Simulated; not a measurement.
# The hydrogen interstitial H_i (bond centre, by Br) in LiBr (Fm-3m) at charge +1, part 2 of 2

Wanted: the geometry of H_i (bond centre, by Br) at charge +1 in LiBr (Fm-3m), and the states that it brings. We take a cell of 90 host atoms with 1 H put in.

Plane-wave PAW DFT, PBE; relaxation and single points of a defect supercell at fixed charge in a uniform background.

So far. Step 2 (Relaxing the atoms, PBE): Among the atoms that came to bonding distance: Br18–H91 1.72 Å (from 3.08).

## Step 3: Single point

Level of this step: plane-wave PAW DFT, PBE; single point of a charged defect supercell on the structure relaxed with PBE.

This run also reports how far each state near the gap is spread.

Input file qp1.point/input.yaml:

```yaml
crystal:
  checkpoint: "../qp1.relax_smeared.run"
  host: checkpoint
total_charge: 1
basis:
  ecutwfc: 420
  xc_grid: 2
hamiltonian:
  xc: pbe
kpoints:
  mp_grid: { grid: [1, 1, 1] }
scf:
  occupations: { method: fermi_dirac, width: 0.01 }
  max_iter: 100
output:
  forces: true
  eigenvalues: true
  charged_corrections:
    epsilon: 3.56
    static_epsilon: 12.63
    defect_position: [0.416667, 0.583333, 0.55]
  eigenstates: { localisation: true }
  populations: true
  band_densities: [{ bands: [v1, v1] }, { bands: [c1, c1] }]
  write_density: true
  write_potential: true
  volumetric_format: npy
checkpoint:
  read: "../qp1.relax_smeared.run"
  write: "../qp1.point.run"
  compress: false
  write_wavefunctions: false
  write_every: 100000
```

The run is started by

```sh
dft run input.yaml --threads 4 --pin off --max-ram 7536MiB --backend cpu --events-out ev --progress --plain --runs-dir out
```

Numbers of over 12 decimals in the logs are rounded to 6 here.

What it wrote:

```text
[...]
crystal.checkpoint: the structure is that of <dir>, a `relax` run, at its step 17: its result, under pbe at a charge of 1 e; 91 atoms read, 0 with a starting moment; crystal.structure_sha256 for this input is
[...]
Crystal: 91 atoms, lattice volume = 1880.800 Å³
Basis set: ecut = 420 eV, 36763 PW (Γ), exchange–correlation on 160×160×270 points (8 copies of the dense FFT grid, shifted against one another)
Bands: 316, of which v1, the nominal top of the filled ones, is band 225 counted from 1 (224 counted from 0)
Symmetry: 1 space group operations
[...]
k-points: 1
[...]
SCF iter   1: F=—  HF=-134610.050364 eV  |F-HF|=—  |Δ(HF+E_count)|=         —  Δρ=1.03e-6  dr2=2.07e-8  ethr=1.46e-11  ⟨swp⟩=6.0  Hψ=756  notcnv=0
[...]
SCF iter   2: F=-134610.050364 eV  HF=-134610.050364 eV  |F-HF|=7.89e-9  |Δ(HF+E_count)|=   1.16e-8  Δρ=6.06e-7  dr2=6.93e-9  ethr=4.60e-12  ⟨swp⟩=8.0  Hψ=1489  notcnv=0
SCF 1 converged in 2 iterations: F = -134610.050364 eV  dr2 = 6.93e-9
[...]
SCF converged after 2 iterations
Free energy (F): -134610.050364 eV
[...]
Internal energy: -134610.050364 eV  (E = F + TS)
E sigma→0 (E₀):  -134610.050364 eV
Fermi energy:    4.369523 eV
[...]
--- Forces (eV/Å), atoms counted from 1 ---
  atom   1  Li    -0.00009816    -0.00000126     0.00014846
  atom   2  Br    -0.00013651     0.00013106    -0.00005864
  [... 15 atoms left out ...]
  atom  18  Br    -0.00159482     0.00166440     0.00127387
  [... 7 atoms left out ...]
  atom  26  Br     0.00032856    -0.00097538     0.00075938
  [... 19 atoms left out ...]
  atom  46  Br     0.00290626    -0.00188553    -0.00297361
  [... 1 atom left out ...]
  atom  48  Br     0.00140306     0.00092422    -0.00037550
  [... 6 atoms left out ...]
  atom  55  Li     0.00063096     0.00106052    -0.00027746
  atom  56  Br     0.00005101    -0.00039795     0.00013786
  atom  57  Li     0.00012307     0.00003912     0.00031071
  [... 19 atoms left out ...]
  atom  77  Li     0.00026118    -0.00068755     0.00011414
  [... 7 atoms left out ...]
  atom  85  Li     0.00032807     0.00045742    -0.00050573
  [... 5 atoms left out ...]
  atom  91  H     -0.00009509     0.00099774    -0.00034944
  max |Σ_I F_I| component: 1.04e-4 eV/Å
--- Charged-cell corrections in eV (Makov–Payne, q = +1.000 e, ε = 3.560 of the electrons, 12.630 with the ions) ---
[...]
E_corr1          = +0.444448  (monopole, q²α_M/2εL)
  F Makov-Payne    = n/a  (the rows are of the electrons' constant alone; dft place-levels tells what screens the charge)
[...]
--- Band table (eV) ---
[...]
--- Löwdin populations: 91 sites ---
  site symbol       q [e]
     0     Li      2.3743
     1     Br      7.5564
  [... 15 atoms left out ...]
    17     Br      7.2719
  [... 7 atoms left out ...]
    25     Br      7.5597
  [... 19 atoms left out ...]
    45     Br      7.2691
  [... 1 atom left out ...]
    47     Br      7.5597
  [... 6 atoms left out ...]
    54     Li      2.3780
    55     Br      7.5534
    56     Li      2.3703
  [... 19 atoms left out ...]
    76     Li      2.3784
  [... 7 atoms left out ...]
    84     Li      2.3742
  [... 5 atoms left out ...]
    90      H      0.9061
  spilling = 0.006126 (of n_electrons = 450.000000)
--- Band densities, each state counted as filled ---
  window                                       electrons  max residual (eV)  cut levels
  bands: [v1, v1]                               2.000000             3.3e-9           0
  bands: [c1, c1]                               2.000000             2.5e-5           0
```

Elapsed: 7.2 s, on 4 threads of Intel Xeon 6975P-C (Granite Rapids), shared host; peak memory 2.1 GiB; 26 s of CPU time.

States next to the filling edge at the first k-point, on the run's own zero (eigenstates.tsv). The participation number counts the atoms that a state is spread over, of 91; bands count from 0.

```
spin  band  energy (eV)  occupation  participation  largest share on  share
both   219        1.936        2.00           31.7              Br86   0.05
both   220        1.936        2.00           28.1              Br54   0.05
both   221        1.946        2.00           32.2              Br14   0.05
both   222        2.024        2.00           49.9              Br52   0.03
both   223        2.041        2.00           44.1              Br72   0.04
both   224        2.043        2.00           47.2              Br52   0.03
both   225        6.690        0.00           14.0               H91   0.16
both   226        7.147        0.00           38.6               H91   0.09
both   227        7.749        0.00           54.3              Li27   0.03
both   228        7.777        0.00           75.4              Li71   0.02
both   229        7.880        0.00           69.5              Li37   0.03
```

Under PBE at the zone centre alone, the highest filled state is spread over 47 of 91 atoms, and the lowest empty one, 4.65 eV above it, is spread over 14 of 91 atoms.

Löwdin populations of the atoms near the centre, and their excess over far atoms of the same element, which can also hold differences between inequivalent host sites (the log counts sites from 0):

```
atom  distance from the centre (Å)  electrons  excess
Br46                          1.22      7.269  -0.287
 H91                          1.36      0.906       -
Li57                          1.71      2.370  -0.004
Br18                          2.84      7.272  -0.284
Br48                          3.08      7.560   0.004
Br26                          3.09      7.560   0.004
Br56                          3.15      7.553  -0.003
Li77                          3.18      2.378   0.004
```

Smooth density of the highest filled band in the ac plane at fractional y = 0.583, through the centre.

Values in units of 1e-3 Å⁻³, 13 rows by 16 columns, each cell a mean:
```
0.4 0.3 0.1 0.1 0.0 0.2 0.4 0.1 0.1 0.0 0.1 0.3 0.1 0.1 0.1 0.0
1.5 6.2 3.6 0.4 0.2 0.5 4.0 5.3 0.9 0.2 0.2 2.4 6.5 2.5 0.3 0.1
0.1 0.6 1.2 0.3 0.0 0.0 0.3 1.0 0.7 0.0 0.0 0.2 1.1 1.4 0.2 0.0
0.1 0.2 0.1 0.1 0.0 0.3 1.1 0.6 0.2 0.1 0.1 0.6 0.9 0.2 0.1 0.0
0.1 0.9 1.6 0.4 0.0 0.1 1.6 3.4 0.9 0.1 0.0 0.7 2.9 2.0 0.2 0.0
0.0 0.0 0.1 0.1 0.0 0.0 0.0 0.1 0.1 0.0 0.0 0.0 0.1 0.1 0.1 0.0
0.8 2.6 1.5 0.2 0.0 0.3 1.3 1.0 0.1 0.0 0.2 1.5 3.0 0.8 0.1 0.0
0.1 0.8 1.4 0.3 0.0 0.0 0.2 0.4 0.1 0.0 0.0 0.3 1.3 1.2 0.1 0.0
0.7 0.9 0.2 0.2 0.0 0.5 1.5 0.4 0.2 0.0 0.3 1.3 0.8 0.3 0.1 0.1
1.2 5.7 4.3 0.5 0.1 0.4 3.7 5.5 0.9 0.2 0.2 2.8 6.8 2.1 0.2 0.1
0.1 0.3 0.5 0.2 0.0 0.0 0.1 0.3 0.2 0.0 0.0 0.1 0.3 0.3 0.1 0.0
2.1 5.7 1.9 0.5 0.1 1.0 4.9 3.7 0.6 0.2 0.5 4.2 6.3 0.9 0.4 0.1
0.5 3.7 4.5 0.5 0.1 0.2 2.3 5.4 1.6 0.2 0.1 1.4 5.4 3.0 0.2 0.1
```
Columns run along a (11.7 Å), rows up along c (19.5 Å).

Smooth density of the lowest empty band in the ac plane at fractional y = 0.583, through the centre.

Values in units of 1e-2 Å⁻³, 13 rows by 16 columns, each cell a mean:
```
0.0 0.1 0.1 0.1 0.1 0.1 0.0 0.0 0.1 0.2 0.3 0.3 0.2 0.1 0.0 0.0
0.1 0.1 0.1 0.0 0.1 0.1 0.0 0.1 0.0 0.1 0.1 0.1 0.1 0.3 0.1 0.1
1.5 1.0 0.3 0.1 0.0 0.0 0.0 0.0 0.0 0.1 0.1 0.0 0.0 0.1 0.3 0.9
2.1 2.0 0.6 0.2 0.0 0.0 0.0 0.0 0.0 0.1 0.1 0.0 0.0 0.1 0.3 1.0
0.2 0.1 1.7 2.0 0.4 0.6 0.2 0.0 0.0 0.0 0.1 0.1 0.1 0.1 0.0 0.1
0.0 0.0 0.0 0.2 2.1 2.7 0.5 0.2 0.0 0.0 0.0 0.0 0.1 0.1 0.1 0.0
0.0 0.0 0.0 0.0 0.1 0.1 1.7 1.8 0.4 0.7 0.4 0.1 0.1 0.1 0.1 0.1
0.1 0.1 0.0 0.0 0.0 0.0 0.1 0.3 1.6 2.4 1.8 0.7 0.1 0.0 0.0 0.1
0.0 0.0 0.0 0.0 0.1 0.0 0.0 0.1 0.3 0.5 0.5 0.2 0.2 0.1 0.1 0.1
0.1 0.0 0.1 0.0 0.1 0.1 0.1 0.1 0.0 0.0 0.0 0.0 0.2 0.1 0.2 0.2
0.2 0.1 0.1 0.0 0.1 0.1 0.1 0.1 0.1 0.0 0.0 0.0 0.1 0.1 0.2 0.3
0.0 0.0 0.1 0.0 0.1 0.1 0.0 0.1 0.0 0.0 0.0 0.0 0.0 0.0 0.1 0.1
0.1 0.0 0.0 0.0 0.1 0.1 0.0 0.0 0.0 0.1 0.1 0.1 0.1 0.0 0.0 0.0
```
Columns run along a (11.7 Å), rows up along c (19.5 Å).

Valence density in the ac plane at fractional y = 0.583, through the centre. It is the smooth field of the valence electrons, not physical close to the nuclei.

Values in units of 1e-1 e/Å³, 13 rows by 16 columns, each cell a mean:
```
1.0 1.9 1.3 0.5 0.3 0.7 1.7 1.8 0.7 0.3 0.4 1.1 1.7 0.9 0.4 0.3
1.2 5.1 7.9 4.0 0.8 0.6 3.1 7.3 5.5 1.4 0.5 1.7 6.0 7.3 2.9 0.6
0.3 0.6 1.3 1.5 0.7 0.5 0.6 1.0 1.4 0.9 0.5 0.6 0.8 1.6 1.4 0.6
0.7 2.5 3.3 1.3 0.4 0.8 3.4 5.1 2.4 0.5 0.5 2.0 4.6 3.3 0.8 0.3
0.5 2.3 6.4 5.5 1.7 0.6 1.7 5.1 5.2 1.8 0.5 0.9 3.5 5.5 2.8 0.7
0.7 1.1 0.9 0.7 0.9 1.4 1.8 1.2 0.6 0.4 0.5 1.0 1.1 0.6 0.4 0.4
1.3 5.0 6.9 2.9 0.6 1.0 4.6 7.6 3.7 0.7 0.5 2.5 7.1 6.2 1.8 0.4
0.5 1.0 2.2 2.1 0.9 0.4 0.6 1.3 1.3 0.6 0.3 0.5 1.5 2.6 1.7 0.6
1.3 3.2 2.6 0.7 0.3 0.8 2.6 3.2 1.3 0.3 0.6 2.3 3.9 2.0 0.5 0.3
0.9 4.0 7.1 4.1 1.0 0.5 2.3 6.1 5.3 1.6 0.5 1.6 5.3 6.1 2.3 0.5
0.6 0.8 0.8 0.8 0.5 0.5 0.7 0.7 0.7 0.5 0.5 0.7 0.7 0.7 0.6 0.4
1.5 5.1 5.9 2.2 0.5 0.8 3.6 6.4 3.6 0.8 0.5 2.4 6.1 4.8 1.3 0.4
0.6 1.7 3.8 3.0 1.0 0.5 1.1 3.2 3.9 1.6 0.5 0.7 2.4 4.1 2.3 0.7
```
Columns run along a (11.7 Å), rows up along c (19.5 Å).

From the caveats of place-levels on the PBE run of this state at the zone centre alone, each cut to its opening words:

- charge +1: it parts from the run at its places by a charge that spreads by about 3.6 Å along one vector (1.7 Å or more is wide), by its potential at epsilon 3.56, taken [...]
- charge +1: its only k-point is the zone centre, where a defect's energies can be off by tenths of an eV or more
- charge +1: its displacements don't fall off away from the defect: farther atoms stand 0.032 Å off the host's places

## Step 4: Summary of results

```json
{"charge": "+1", "total moment": "none, the run has no spin polarisation", "energy gained in the first finished relaxation of this state as set up": "2.23 eV, from the start as set up", "largest displacement from the places given at the start": "1.36 Å", "neighbours of H91": "Br 1.71, Br 1.72, Li 2.37, Li 2.37, Br 3.38, Br 3.39, Br 3.39, Br 3.39 Å", "highest filled state at the first k-point": "spread over 47 of 91 atoms", "lowest empty state at the first k-point": "4.65 eV above it, spread over 14 of 91 atoms"}
```

**Reading.** At charge +1 the cell relaxes by 2.23 eV from its start (a figure that depends in part on that start) in its first finished relaxation; after the last one (PBE) atoms stand up to 1.36 Å from the places given at the start; at the first k-point the highest filled state is spread over 47 of 91 atoms and the lowest empty one lies 4.65 eV above it. place-levels (PBE) holds charge +1 at 0 μB. The energy fell by 2.230 eV from the randomly displaced start; against the sites as typed, H91 ends farthest off, by 1.36 Å, once the mean shift is taken out. H91 ends 1.36 Å from where it was put, so the defect's name tells the start alone. Against a neutral run at the same places, place-levels reads the difference in charge as wide (3.59 Å where it is widest against the cell, wide from 1.65 Å); the carrier so read can be that of either run. What this leaves open: sampling at the zone centre alone can move energies of charged and open-shell states by tenths of an eV or more in cells of this size; PBE makes the gap too small and tends to spread out bound carriers.

[Logs are printed without paths, hosts, clocks, repeated set-up lines and the standing remarks that a program may print on its own settings, such as how far it seeks lower states.]

[Hosts, paths, dates, database ids (printed as entryN), source tags and the programs' standing remarks are cut or masked in the printed files.]

[A defect's name tells the site on which it was built; relaxed atoms can leave that site.]

[For some hosts the program warned that the k-mesh of the response run may be too coarse for force constants and the static dielectric constant; such warnings are not shown here.]
